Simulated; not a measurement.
# H_F (−1) in a 54-atom cell of K2TiF6 (P-3m1)

Aim: the structure, spin and electronic states of H_F in K2TiF6 (P-3m1) with charge −1. The model is a cell of 54 host atoms with 1 F taken out and 1 H put in.

Main program and level: unnamed code; plane-wave PAW DFT, PBEsol; relaxation and single points of a defect supercell at fixed charge in a uniform background.

### 1. Set-up

The cell holds 54 atoms: 12 K, 6 Ti, 35 F and 1 H. Cell: a = 9.892 Å, b = 9.892 Å, c = 9.271 Å, α = 90.0°, β = 90.0°, γ = 120.0°. It derives from K2TiF6 (space group P-3m1). Nearest the centre at fractional (0.667, 0.490, 0.387): H15 at 0.00 Å, Ti36 at 1.87 Å, F50 at 2.60 Å, F48 at 2.60 Å, F17 at 2.69 Å, F12 at 2.69 Å, K6 at 2.81 Å, K1 at 2.88 Å. The cell carries charge −1.

As a file:

```xyz
54
Lattice="8.5671 4.9462 0.0000 -8.5671 4.9462 0.0000 0.0000 0.0000 9.2708" Properties=species:S:1:pos:R:3 pbc="T T T"
K    -5.7114    3.2975    3.2439
K     0.0000    3.2975    3.2439
K     5.7114    3.2975    3.2439
K    -2.8557    1.6487    1.3915
K     2.8557    1.6487    1.3915
K     0.0000    6.5950    1.3915
Ti    0.0000    0.0000    0.0000
Ti   -2.8557    4.9462    0.0000
Ti    2.8557    4.9462    0.0000
F     1.3456    0.7769    3.5904
F    -1.5101    5.7231    3.5904
F     4.2013    5.7231    3.5904
F    -1.3456    0.7769    3.5904
F    -4.2013    5.7231    3.5904
H     1.5101    5.7231    3.5904
F    -2.8557    3.3924    3.5904
F     2.8557    3.3924    3.5904
F     0.0000    8.3386    3.5904
F     0.0000    1.5538    1.0450
F    -2.8557    6.5000    1.0450
F     2.8557    6.5000    1.0450
F    -4.2013    4.1693    1.0450
F     1.5101    4.1693    1.0450
F     7.2215    4.1693    1.0450
F    -7.2215    4.1693    1.0450
F    -1.5101    4.1693    1.0450
F     4.2013    4.1693    1.0450
K    -5.7114    3.2975    7.8793
K     0.0000    3.2975    7.8793
K     5.7114    3.2975    7.8793
K    -2.8557    1.6487    6.0269
K     2.8557    1.6487    6.0269
K     0.0000    6.5950    6.0269
Ti    0.0000    0.0000    4.6354
Ti   -2.8557    4.9462    4.6354
Ti    2.8557    4.9462    4.6354
F     1.3456    0.7769    8.2258
F    -1.5101    5.7231    8.2258
F     4.2013    5.7231    8.2258
F    -1.3456    0.7769    8.2258
F    -4.2013    5.7231    8.2258
F     1.5101    5.7231    8.2258
F    -2.8557    3.3924    8.2258
F     2.8557    3.3924    8.2258
F     0.0000    8.3386    8.2258
F     0.0000    1.5538    5.6804
F    -2.8557    6.5000    5.6804
F     2.8557    6.5000    5.6804
F    -4.2013    4.1693    5.6804
F     1.5101    4.1693    5.6804
F     7.2215    4.1693    5.6804
F    -7.2215    4.1693    5.6804
F    -1.5101    4.1693    5.6804
F     4.2013    4.1693    5.6804
```

Screening for the image-charge correction: ε∞ = (2.35, 2.35, 2.30), ε0 = (9.46, 9.46, 10.69), from a response run on this crystal (DFPT, PBEsol) at that run's own cell.

The cell's shortest repeat is 9.3 Å.

Spin is on, and the cell's moment is fixed at 1 μB.

### 2. Relaxation, PBEsol

Each atom starts 0.05 Å or so off its site in a random direction: a symmetric start keeps its symmetry, and would miss off-centre moves and Jahn–Teller distortions. Forces are taken at one point at (¼, ¼, ¼). The cell holds 1 electron more than the neutral one, with a uniform background that keeps it neutral on the whole. The electron count is odd, so at least one spin is unpaired; this run locks the moment at 1 μB.

qm1_M1.relax/input.yaml

```yaml
crystal:
  lattice:
    - [8.56710139, 4.94621829, 0.0]
    - [-8.56710139, 4.94621829, 0.0]
    - [0.0, 0.0, 4.63539788]
  atoms:
    - { symbol: K, position: [0.0, 0.66666667, 0.69981213] }
    - { symbol: K, position: [0.33333333, 0.33333333, 0.69981213] }
    - { symbol: K, position: [0.66666667, 0.0, 0.69981213] }
    - { symbol: K, position: [0.0, 0.33333333, 0.30018787] }
    - { symbol: K, position: [0.33333333, 0.0, 0.30018787] }
    - { symbol: K, position: [0.66666667, 0.66666667, 0.30018787] }
    - { symbol: Ti, position: [0.0, 0.0, 0.0] }
    - { symbol: Ti, position: [0.33333333, 0.66666667, 0.0] }
    - { symbol: Ti, position: [0.66666667, 0.33333333, 0.0] }
    - { symbol: F, position: [0.15707123, 0.0, 0.77455413] }
    - { symbol: F, position: [0.49040457, 0.66666667, 0.77455413] }
    - { symbol: F, position: [0.8237379, 0.33333333, 0.77455413] }
    - { symbol: F, position: [0.0, 0.15707123, 0.77455413] }
    - { symbol: F, position: [0.33333333, 0.8237379, 0.77455413] }
    - { symbol: F, position: [0.66666667, 0.49040457, 0.77455413] }
    - { symbol: F, position: [0.1762621, 0.50959543, 0.77455413] }
    - { symbol: F, position: [0.50959543, 0.1762621, 0.77455413] }
    - { symbol: F, position: [0.84292877, 0.84292877, 0.77455413] }
    - { symbol: F, position: [0.15707123, 0.15707123, 0.22544587] }
    - { symbol: F, position: [0.49040457, 0.8237379, 0.22544587] }
    - { symbol: F, position: [0.8237379, 0.49040457, 0.22544587] }
    - { symbol: F, position: [0.1762621, 0.66666667, 0.22544587] }
    - { symbol: F, position: [0.50959543, 0.33333333, 0.22544587] }
    - { symbol: F, position: [0.84292877, 0.0, 0.22544587] }
    - { symbol: F, position: [0.0, 0.84292877, 0.22544587] }
    - { symbol: F, position: [0.33333333, 0.50959543, 0.22544587] }
    - { symbol: F, position: [0.66666667, 0.1762621, 0.22544587] }
  supercell: [1, 1, 2]
  defects: [{ substitution: { at: 14, symbol: H } }]
total_charge: -1
basis:
  ecutwfc: 420
  xc_grid: 2
hamiltonian:
  xc: pbesol
kpoints:
  mp_grid: { grid: [1, 1, 1], shift: [0.25, 0.25, 0.25] }
magnetization:
  spin_polarized: true
  initial_magnetization: 1
  spin_locking: { lock_magnetization: hard }
scf:
  occupations: { method: fixed }
  max_iter: 60
output:
  forces: true
  charged_corrections: { epsilon: [2.35, 2.35, 2.3], static_epsilon: [9.46, 9.46, 10.69] }
relax:
  f_tol: 0.02
  max_steps: 80
  random_displacement: { amplitude: 0.05, seed: 6685 }
checkpoint:
  write: "../qm1_M1.relax.run"
  compress: false
  write_wavefunctions: true
  write_every: 100000
```

The run is started by

```sh
$ dft run input.yaml --threads 4 --pin off --max-ram 7536MiB --backend cpu --events-out ev --progress --plain --runs-dir out
```

Numbers of over 12 decimals in the logs are rounded to 6 here.

Log:

```text
[... repeated set-up lines and file paths are left out, and long positions are rounded to six places ...]
Engine: dft, aarch64-unknown-linux-gnu
Pseudopotentials: kind: paw
Pseudopotential: K, paw, valence charge 9, recommended cutoff 420 eV (normal), K.paw
Pseudopotential: Ti, paw, valence charge 12, recommended cutoff 420 eV (normal), Ti.paw
Pseudopotential: F, paw, valence charge 7, recommended cutoff 420 eV (normal), F.paw
Pseudopotential: H, paw, valence charge 1, recommended cutoff 420 eV (normal), H.paw
Functional definition: PBEsol
  exchange = pbesol_x
  correlation = pbesol_c
Crystal: 54 atoms, lattice volume = 785.695 Å³
Basis set: ecut = 420 eV, 15427 PW (Γ), exchange–correlation on 144×144×128 points (8 copies of the dense FFT grid, shifted against one another)
Bands: 268, of which v1, the nominal top of the filled ones, is band 214 counted from 1 (213 counted from 0)
Symmetry: 1 space group operations
k-points: 1
Non-local potential: K, projectors of the file, l = 0: 3, l = 1: 2, l = 2: 2
Non-local potential: Ti, projectors of the file, l = 0: 3, l = 1: 2, l = 2: 3, l = 3: 1
Non-local potential: F, projectors of the file, l = 0: 2, l = 1: 2, l = 2: 1
Non-local potential: H, projectors of the file, l = 0: 2, l = 1: 1
PAW form: soft (Blöchl's): semilocal exchange-correlation on the pseudo side does not see the compensation charge
PAW frozen core: K, regenerated for the run's functional, and the local potential with it (the file was generated under x = pbe(κ = 0.804, μ = 0.219515), c = pbe(β = 0.066725))
PAW frozen core: Ti, regenerated for the run's functional, and the local potential with it (the file was generated under x = pbe(κ = 0.804, μ = 0.219515), c = pbe(β = 0.066725))
PAW frozen core: F, regenerated for the run's functional, and the local potential with it (the file was generated under x = pbe(κ = 0.804, μ = 0.219515), c = pbe(β = 0.066725))
PAW one-centre angular grid: K, 110 points (default); XC on 64 Gauss nodes
PAW one-centre angular grid: Ti, 590 points (default); XC on 64 Gauss nodes
PAW one-centre angular grid: F, 110 points (default); XC on 64 Gauss nodes
PAW one-centre angular grid: H, 110 points (default); XC on 64 Gauss nodes
Initial density: superposition of atomic densities (chi_scale 0.1, normalization cell, long waves kept (reshape's long-wave potential 0.31 eV rms))
Starting moments: Σ|m| = 1 μB on 54 of 54 sites
Initial wavefunctions: pseudopotential atomic-orbital guess
Functional: x = pbesol(κ = 0.804, μ = 0.123457), c = pbesol(β = 0.046)
SCF iter   1: F=—  HF=-61183.866659 eV  |F-HF|=—  |Δ(HF+E_count)|=         —  Δρ=8.67e-2 (↑8.67e-2 ↓8.25e-2)  dr2=2.39e2  dr2_m=4.30e-1  M=1.000 μB ∫|m|=1.096 μB  β_m=0.30  ethr=3.10e-3  ⟨swp⟩=4.0  Hψ=1777  notcnv=0  defer=86
preconditioner: auto → Resta (q_TF=auto, 2.465 Å⁻¹)  ε∞=4.5  [insulator: Δε(μ)=0.041 eV  Ē_g=13.295 eV  n_scr=198 (ndim 8)  ℏωp=25.0 eV  f_vac=0.000  ε∞_Penn≈4.5]
spin=Collinear: Resta preconditioning applied to the charge; magnetization (m = ρ↑ − ρ↓) channel mixes plain (no charge-response kernel on spin).
SCF iter   2: F=—  HF=-61144.635695 eV  |F-HF|=—  |Δ(HF+E_count)|=    3.92e1  Δρ=3.05e-2 (↑3.05e-2 ↓2.41e-2)  dr2=3.38e1  dr2_m=7.23e-1  M=1.000 μB ∫|m|=1.082 μB  β_m=0.31  ethr=3.10e-3  ⟨swp⟩=3.0  Hψ=1033  notcnv=0  defer=98
SCF iter   3: F=—  HF=-61139.642828 eV  |F-HF|=—  |Δ(HF+E_count)|=    4.99e0  Δρ=1.88e-2 (↑1.88e-2 ↓1.57e-2)  dr2=1.70e1  dr2_m=2.79e-1  M=1.000 μB ∫|m|=1.079 μB  β_m=0.40  ethr=3.10e-3  ⟨swp⟩=2.5  Hψ=1012  notcnv=0  defer=99
SCF iter   4: F=—  HF=-61136.226403 eV  |F-HF|=—  |Δ(HF+E_count)|=    3.42e0  Δρ=2.33e-2 (↑2.33e-2 ↓9.65e-3)  dr2=1.25e1  dr2_m=7.97e-1  M=1.000 μB ∫|m|=1.128 μB  β_m=0.56  ethr=3.10e-3  ⟨swp⟩=2.0  Hψ=983  notcnv=0  defer=97
SCF iter   5: F=—  HF=-61136.312665 eV  |F-HF|=—  |Δ(HF+E_count)|=   8.63e-2  Δρ=2.84e-2 (↑2.84e-2 ↓8.64e-3)  dr2=1.58e1  dr2_m=1.00e0  M=1.000 μB ∫|m|=1.165 μB  β_m=0.46  ethr=2.92e-3  ⟨swp⟩=3.0  Hψ=1006  notcnv=0  defer=100
SCF iter   6: F=—  HF=-61134.326407 eV  |F-HF|=—  |Δ(HF+E_count)|=    1.99e0  Δρ=2.20e-2 (↑2.20e-2 ↓4.38e-3)  dr2=7.67e0  dr2_m=7.92e-1  M=1.000 μB ∫|m|=1.216 μB  β_m=0.52  ethr=2.92e-3  ⟨swp⟩=2.0  Hψ=786  notcnv=0  defer=98
SCF iter   7: F=—  HF=-61134.508228 eV  |F-HF|=—  |Δ(HF+E_count)|=   1.82e-1  Δρ=2.20e-2 (↑2.20e-2 ↓4.09e-3)  dr2=8.65e0  dr2_m=7.25e-1  M=1.000 μB ∫|m|=1.191 μB  β_m=0.44  ethr=1.80e-3  ⟨swp⟩=2.5  Hψ=1119  notcnv=0  defer=92
SCF iter   8: F=—  HF=-61134.279466 eV  |F-HF|=—  |Δ(HF+E_count)|=   2.29e-1  Δρ=2.29e-2 (↑2.29e-2 ↓2.17e-3)  dr2=8.19e0  dr2_m=8.79e-1  M=1.000 μB ∫|m|=1.229 μB  β_m=0.52  ethr=1.80e-3  ⟨swp⟩=3.0  Hψ=942  notcnv=0  defer=89
SCF iter   9: F=—  HF=-61133.864107 eV  |F-HF|=—  |Δ(HF+E_count)|=   4.15e-1  Δρ=2.09e-2 (↑2.09e-2 ↓1.55e-3)  dr2=6.52e0  dr2_m=7.88e-1  M=1.000 μB ∫|m|=1.253 μB  β_m=0.67  ethr=1.80e-3  ⟨swp⟩=1.5  Hψ=521  notcnv=0  defer=98
SCF iter  10: F=—  HF=-61133.684765 eV  |F-HF|=—  |Δ(HF+E_count)|=   1.79e-1  Δρ=2.05e-2 (↑2.05e-2 ↓2.19e-3)  dr2=6.14e0  dr2_m=7.65e-1  M=1.000 μB ∫|m|=1.237 μB  β_m=0.83  ethr=1.53e-3  ⟨swp⟩=1.5  Hψ=518  notcnv=0  defer=95
SCF iter  11: F=—  HF=-61133.855303 eV  |F-HF|=—  |Δ(HF+E_count)|=   1.71e-1  Δρ=1.75e-2 (↑1.75e-2 ↓3.42e-3)  dr2=5.23e0  dr2_m=4.90e-1  M=1.000 μB ∫|m|=1.210 μB  β_m=0.62  ethr=1.44e-3  ⟨swp⟩=3.0  Hψ=1448  notcnv=0  defer=87
SCF iter  12: F=—  HF=-61133.762907 eV  |F-HF|=—  |Δ(HF+E_count)|=   9.24e-2  Δρ=1.98e-2 (↑1.98e-2 ↓1.05e-3)  dr2=5.87e0  dr2_m=6.97e-1  M=1.000 μB ∫|m|=1.231 μB  β_m=0.61  ethr=1.22e-3  ⟨swp⟩=2.0  Hψ=692  notcnv=0  defer=95
SCF iter  13: F=—  HF=-61133.667914 eV  |F-HF|=—  |Δ(HF+E_count)|=   9.50e-2  Δρ=1.97e-2 (↑1.97e-2 ↓8.72e-4)  dr2=5.98e0  dr2_m=6.93e-1  M=1.000 μB ∫|m|=1.235 μB  β_m=0.51  ethr=1.22e-3  ⟨swp⟩=2.0  Hψ=601  notcnv=0  defer=86
SCF iter  14: F=—  HF=-61133.731497 eV  |F-HF|=—  |Δ(HF+E_count)|=   6.36e-2  Δρ=1.88e-2 (↑1.88e-2 ↓4.27e-4)  dr2=5.32e0  dr2_m=6.37e-1  M=1.000 μB ∫|m|=1.239 μB  β_m=0.40  ethr=1.22e-3  ⟨swp⟩=2.0  Hψ=483  notcnv=0  defer=94
SCF iter  15: F=—  HF=-61133.647420 eV  |F-HF|=—  |Δ(HF+E_count)|=   8.41e-2  Δρ=1.71e-2 (↑1.71e-2 ↓3.16e-4)  dr2=4.43e0  dr2_m=5.28e-1  M=1.000 μB ∫|m|=1.204 μB  β_m=0.32  ethr=1.22e-3  ⟨swp⟩=1.0  Hψ=517  notcnv=0  defer=89
SCF iter  16: F=—  HF=-61133.659549 eV  |F-HF|=—  |Δ(HF+E_count)|=   1.21e-2  Δρ=1.57e-2 (↑1.57e-2 ↓3.57e-4)  dr2=3.79e0  dr2_m=4.40e-1  M=1.000 μB ∫|m|=1.200 μB  β_m=0.26  ethr=1.04e-3  ⟨swp⟩=1.0  Hψ=517  notcnv=0  defer=82
[...]
[... the SCF cycles and remarks between the steps are left out from here to the last step ...]
relax step   2: F+E_penalty+E_count = -61134.06066174 eV  Δ(F+E_penalty+E_count) = -4.893e-1 eV  max|allowed force component| = 8.656e-1 eV/Å  Δτ_max = 0.1983 Å  (47 SCF iters, dr2 threshold 1.00e-4 eV, accepted)
relax step   3: F+E_penalty+E_count = -61134.34559895 eV  Δ(F+E_penalty+E_count) = -2.849e-1 eV  max|allowed force component| = 1.259e-1 eV/Å  Δτ_max = 0.1734 Å  (50 SCF iters, dr2 threshold 4.68e-5 eV, accepted)
relax step   4: F+E_penalty+E_count = -61134.35458700 eV  Δ(F+E_penalty+E_count) = -8.988e-3 eV  max|allowed force component| = 1.175e-1 eV/Å  Δτ_max = 0.0644 Å  (52 SCF iters, dr2 threshold 9.91e-7 eV, accepted)
relax step   5: F+E_penalty+E_count = -61134.36274354 eV  Δ(F+E_penalty+E_count) = -8.157e-3 eV  max|allowed force component| = 5.101e-2 eV/Å  Δτ_max = 0.0475 Å  (53 SCF iters, dr2 threshold 8.63e-7 eV, accepted)
relax step   6: F+E_penalty+E_count = -61134.36424237 eV  Δ(F+E_penalty+E_count) = -1.499e-3 eV  max|allowed force component| = 2.898e-2 eV/Å  Δτ_max = 0.0191 Å  (51 SCF iters, dr2 threshold 4.91e-7 eV, accepted)
relax step   7: F+E_penalty+E_count = -61134.36525945 eV  Δ(F+E_penalty+E_count) = -1.017e-3 eV  max|allowed force component| = 2.316e-2 eV/Å  Δτ_max = 0.0085 Å  (39 SCF iters, accepted)
relax step   8: F+E_penalty+E_count = -61134.36584721 eV  Δ(F+E_penalty+E_count) = -5.878e-4 eV  max|allowed force component| = 3.173e-2 eV/Å  Δτ_max = 0.0189 Å  (41 SCF iters, accepted)
relax step   9: F+E_penalty+E_count = -61134.36620818 eV  Δ(F+E_penalty+E_count) = -3.610e-4 eV  max|allowed force component| = 2.873e-2 eV/Å  Δτ_max = 0.0182 Å  (45 SCF iters, dr2 threshold 6.43e-7 eV, accepted)
relax step  10: F+E_penalty+E_count = -61134.36675114 eV  Δ(F+E_penalty+E_count) = -5.430e-4 eV  max|allowed force component| = 7.280e-3 eV/Å  Δτ_max = 0.0063 Å  (36 SCF iters, dr2 threshold 6.77e-7 eV, accepted)
iter 1 solved again at ethr=4.35e-12 eV; its pass at ethr=3.10e-3 eV (dr2=1.86e-8 eV) is discarded
SCF iter   1: F=—  HF=-61134.366751 eV  |F-HF|=—  |Δ(HF+E_count)|=         —  Δρ=1.11e-6 (↑1.11e-6 ↓8.47e-8)  dr2=1.87e-8  dr2_m=2.20e-9  M=1.000 μB ∫|m|=1.127 μB  β_m=0.30  ethr=4.35e-12  ⟨swp⟩=1.0  Hψ=1302  notcnv=0  defer=74
SCF iter   2: F=—  HF=-61134.366751 eV  |F-HF|=—  |Δ(HF+E_count)|=   1.67e-8  Δρ=9.77e-6 (↑9.77e-6 ↓2.26e-7)  dr2=1.56e-6  dr2_m=1.67e-7  M=1.000 μB ∫|m|=1.127 μB  β_m=0.17  ethr=4.35e-12  ⟨swp⟩=2.5  Hψ=972  notcnv=0  recentre
iter 3 did not close the SCF: its close was put off for a magnetic moment that had not settled (scf_convergence_deferred on its scf_iter line)
SCF iter   3: F=-61134.366751 eV  HF=-61134.366751 eV  |F-HF|=1.66e-8  |Δ(HF+E_count)|=   1.67e-8  Δρ=1.13e-6 (↑1.13e-6 ↓7.63e-8)  dr2=1.89e-8  dr2_m=2.24e-9  M=1.000 μB ∫|m|=1.127 μB  β_m=0.11  ethr=4.35e-12  ⟨swp⟩=1.0  Hψ=1305  notcnv=0
SCF iter   4: F=-61134.366751 eV  HF=-61134.366751 eV  |F-HF|=4.00e-10  |Δ(HF+E_count)|=  2.26e-10  Δρ=2.84e-7 (↑2.84e-7 ↓7.15e-8)  dr2=7.46e-10  dr2_m=1.48e-10  M=1.000 μB ∫|m|=1.127 μB  ethr=4.35e-12  ⟨swp⟩=1.0  Hψ=1006  notcnv=0
SCF 11 converged in 4 iterations: F = -61134.366751 eV  dr2 = 7.46e-10
relax step  11: F+E_penalty+E_count = -61134.36675115 eV  Δ(F+E_penalty+E_count) = -1.583e-8 eV  max|allowed force component| = 7.272e-3 eV/Å  Δτ_max = 0.0000 Å  (4 SCF iters, accepted)
NSCF: frozen V_eff on 1 k-points
the band table was solved once a step of the walk had ended and its energy, with any forces and stress, was formed, with the checks that follow a solve (2232 applications of the Hamiltonian). They found nothing against the state; [...]
SCF converged after 4 iterations
Magnetization: 1.0000 μB (214.0000 up, 213.0000 down)
Absolute magnetization: 1.1222 μB (∫|ρ↑−ρ↓|, with the PAW one-centre terms)
Spin contamination: 0.0016 ħ² per cell (⟨S²⟩ above its minimum at these occupations)
Per-site moments (μB) at R_I (Å): [(0.000104094, 1.150652), (6.77347041169001e-5, 1.152901), (0.000138046, 1.155194), [... 51 left out ...]
Free energy (F): -61134.366751 eV
Harris-Foulkes:  -61134.366751 eV  (|F-HF|=4.00e-10)
Internal energy: -61134.366751 eV  (E = F + TS)
E sigma→0 (E₀):  -61134.366751 eV
Fermi energy:    6.671912 (↑ 6.671912, ↓ 3.758002) eV
--- Per-component energies (eV) ---
  E_band       = -3974.110065
  E_kinetic    = 11913.496079
  E_local      = -35976.153419  (includes V_loc(G=0)·N_el)
  E_nonlocal   = 2766.728458
  E_hartree    = 13622.166250
  E_xc         = -4959.171278
  E_vxc        = -6274.746188  (∫ρ·V_xc dr)
  E_paw        = -22034.891556  (= ΣΔE_a)
  E_vpaw       = -3647.837379  (= ΣTr[D̂ρ^β])
  E_aug_tail   = 0.069659  (compensation charges beyond the density's cutoff)
  E_ewald      = -26470.227365
  E_core_change = 3.616420  (= ΣΔE_core)
  E_smearing   = -0.000000  (= −TS)
  E_closure    = -0.000000  (closes the sum)
  E_deformation_potential = -13.136691  (in the stress; not in F)
  Σ components = -61134.366751   (vs F -61134.366751, Δ=0.00e0)
--- Forces (eV/Å), atoms counted from 1 ---
  atom   1  K      0.00007438     0.00054658     0.00080317
  atom   2  K      0.00039142     0.00023687     0.00088816
  [... 3 atoms left out ...]
  atom   6  K     -0.00074550     0.00045948     0.00093200
  [... 5 atoms left out ...]
  atom  12  F      0.00157841     0.00090391     0.00195692
  [... 2 atoms left out ...]
  atom  15  H      0.00029286     0.00050560    -0.00047521
  [... 1 atom left out ...]
  atom  17  F      0.00031087    -0.00113144     0.00044619
  [... 5 atoms left out ...]
  atom  23  F     -0.00150258    -0.00050767    -0.00172734
  [... 12 atoms left out ...]
  atom  36  Ti    -0.00225818     0.00636622     0.00220981
  [... 11 atoms left out ...]
  atom  48  F     -0.00206397    -0.00403360    -0.00727188
  [... 1 atom left out ...]
  atom  50  F      0.00033303    -0.00085894     0.00461268
  [... 4 atoms left out ...]
  max |Σ_I F_I| component: 7.00e-6 eV/Å
--- Charged-cell corrections in eV (Makov–Payne, q = -1.000 e, ε = [9.460, 9.460, 10.690]) ---
  F (periodic)     = -61134.366751  (uncorrected; the corrections below are reported, never added to it)
  E_corr1          = +0.226330  (monopole, q²α_M/2ε̄L, of the cell on which ε is isotropic)
  F Makov-Payne    = -61134.140421  (F + E_corr1; no measured alignment; for a localised charge, not one spread in a band: unchecked)
  no potential alignment in this run, which stands beside a crystal: run the host's input off dft write-host-input, and read the two finished runs by dft place-levels (neither reads a slab, a wire or a sheet, whose cell leaves a vacuum)
--- Band table (eV) ---
  k-point 0 ↑: bands = ["-53.0493", "-53.0330", "-53.0232", "-53.0157", [... 260 left out ...] "12.8939", "12.9117", "12.9648", "13.0014"]
  k-point 0 ↓: bands = ["-52.8865", "-52.8642", "-52.8500", "-52.8392", [... 260 left out ...] "12.8975", "12.9159", "12.9684", "13.0063"]
--- Relaxed structure (11 steps of the walk, 11 accepted, 0 SCFs on fresh bases) ---
  F+E_penalty+E_count = -61134.36675115 eV   max|allowed force component| = 7.272e-3 eV/Å
  atoms:
    - { symbol: K, position: [0.001866, 0.666738, 0.350944] }
    - { symbol: K, position: [0.333787, 0.332832, 0.350823] }
    [... 3 atoms left out ...]
    - { symbol: K, position: [0.666579, 0.667606, 0.146269] }
    [... 5 atoms left out ...]
    - { symbol: F, position: [0.826930, 0.337102, 0.387649] }
    [... 2 atoms left out ...]
    - { symbol: H, position: [0.667305, 0.482401, 0.391064] }
    [... 1 atom left out ...]
    - { symbol: F, position: [0.510785, 0.180846, 0.384676] }
    [... 5 atoms left out ...]
    - { symbol: F, position: [0.507809, 0.334471, 0.112647] }
    [... 12 atoms left out ...]
    - { symbol: Ti, position: [0.667346, 0.332660, 0.501539] }
    [... 11 atoms left out ...]
    - { symbol: F, position: [0.822607, 0.495115, 0.610151] }
    [... 1 atom left out ...]
    - { symbol: F, position: [0.509427, 0.337191, 0.609871] }
    [... 4 atoms left out ...]
```

Run time: 11 min. Hardware: 4 threads of Arm Neoverse V2, shared host; peak memory 2.4 GiB.

Relaxation path:

| step | energy less that of the first step (eV) | largest force component (eV/Å) |
| --- | --- | --- |
| 1 | 0.0000 | 2.0773 |
| 2 | -0.4893 | 0.8656 |
| 3 | -0.7743 | 0.1259 |
| 4 | -0.7832 | 0.1175 |
| 5 | -0.7914 | 0.0510 |
| 6 | -0.7929 | 0.0290 |
| 7 | -0.7939 | 0.0232 |
| 8 | -0.7945 | 0.0317 |
| 9 | -0.7949 | 0.0287 |
| 10 | -0.7954 | 0.0073 |
| 11 | -0.7954 | 0.0073 |

The atoms that moved most (Å, from the sites as typed, ahead of the random displacement, the mean shift of all atoms taken out):

| atom | dx | dy | dz | length |
| --- | --- | --- | --- | --- |
| H15 | 0.069 | -0.040 | 0.033 | 0.086 |
| F54 | 0.062 | -0.045 | 0.009 | 0.077 |
| F48 | -0.055 | 0.014 | -0.026 | 0.063 |
| F50 | -0.040 | 0.015 | -0.029 | 0.051 |
| F17 | -0.034 | 0.025 | -0.027 | 0.050 |
| F11 | 0.041 | 0.003 | 0.011 | 0.043 |
| K6 | -0.014 | 0.001 | -0.038 | 0.040 |
| F18 | 0.034 | -0.019 | 0.000 | 0.039 |

The largest force component ends at 0.0073 eV/Å, within the tolerance of 0.02 eV/Å. The energy fell by 0.80 eV, counted from the randomly displaced start.

Neighbours of H15 at the end:

| atom | distance (Å) |
| --- | --- |
| Ti36 | 1.801 |
| F48 | 2.512 |
| F50 | 2.525 |
| F17 | 2.585 |
| F12 | 2.613 |
| K2 | 2.887 |
| K1 | 2.895 |
| K6 | 2.919 |
| F21 | 2.969 |

[end of part 1 of 2]

[Logs are printed without paths, hosts, clocks, repeated set-up lines and the standing remarks that a program may print on its own settings, such as how far it seeks lower states.]

[Hosts, paths, dates, database ids (printed as entryN), source tags and the programs' standing remarks are cut or masked in the printed files.]

[A defect's name tells the site on which it was built; relaxed atoms can leave that site.]

[For some hosts the program warned that the k-mesh of the response run may be too coarse for force constants and the static dielectric constant; such warnings are not shown here.]
